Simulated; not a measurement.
## YbAl3 (Pm-3m): heat capacity C_V against temperature, fitted and tested on a withheld row

System: YbAl3 (Pm-3m), 1 Yb and 3 Al in the cell. Cell as run: a = 4.175, b = 4.175, c = 4.175 Å, angles 90.0, 90.0, 90.0°, 4 atoms. From the study “Lattice dynamics of YbAl3 (Pm-3m)”.

Method: DFT PBEsol, scalar-relativistic, plane waves, PAW. Settings shared by all rows: cutoff 420 eV, 12×12×12 k-mesh, 4×4×4 q-mesh, Methfessel-Paxton occupations, smearing width 0.2 eV. The program's warnings: eigensolver not converged. The phonon runs are without spin polarisation, although the cell has an odd electron count. The 4f shell is treated without a U, so valence and screening may be off. Spin-orbit coupling is left out, which can matter for the heavy elements here. A phonon run warned that its eigensolver left some bands unconverged in a pass. These are harmonic frequencies at zero temperature: anharmonic shifts, linewidths and thermal expansion are left out.

Harmonic thermodynamic functions per atom, from the density of states. Interpolated from a 4×4×4 q mesh.

Results; the value marked ? is withheld:

| temperature (K) | heat capacity C_V (J/mol-atom/K) |
| --- | --- |
| 0 | 0.00 |
| 50 | 4.69 |
| 100 | 13.32 |
| 200 | 20.81 |
| 300 | 22.96 |
| 400 | 23.80 |
| 500 | 24.20 |
| 600 | ? |
| 700 | 24.56 |
| 800 | 24.65 |
| 900 | 24.71 |
| 1000 | 24.75 |

**Question.** Choose a law, fit it, and give the withheld heat capacity C_V (temperature = 600 K).

**Law.** At high temperature the harmonic heat capacity approaches 3R as C_V = 3R (1 − Θ²/20T² + b/T⁴), a parabola in 1/T², with Θ the second-moment Debye temperature. Only rows above 0.85 × 3R are used. In symbols, C_V = c0 + c1 w + c2 w², w = 10⁴/T², with heat capacity C_V in J/mol-atom/K.

**Fit.** Least squares on 7 rows gives c0 = 24.9396, c1 = -18.8007 and c2 = 8.8642.

```csv
temperature (K),w,computed,fit,computed − fit
300,0.11111,22.96,22.960,0.000
400,0.0625,23.80,23.799,0.001
500,0.04,24.20,24.202,-0.002
700,0.020408,24.56,24.560,0.000
800,0.015625,24.65,24.648,0.002
900,0.012346,24.71,24.709,0.001
1000,0.01,24.75,24.752,-0.002
```

The intercept, 24.94, stands against 3R = 24.94 J/(mol K). From the linear term, Θ = √(−20 × 10⁴ c1 / c0) = 388 K.

**Prediction.** At temperature = 600 K, w = 0.027778, so the law predicts 24.424 J/mol-atom/K. The computed value is 24.42 J/mol-atom/K, within one unit of its last digit of the prediction. The row lies between fitted rows, so this is an interpolation. The miss is of the size of the rounding of the printed values.

The run (DFPT phonons, PBEsol, YbAl3, 4 atoms, k-mesh 12×12×12, cutoff 420 eV, q-mesh 4×4×4) took 21 min on 4 threads of Arm Neoverse V2, shared host.

[Logs are printed without paths, hosts, clocks, repeated set-up lines and the standing remarks that a program may print on its own settings, such as how far it seeks lower states.]

[Hosts, paths, dates, database ids (printed as entryN), source tags and the programs' standing remarks are cut or masked in the printed files.]
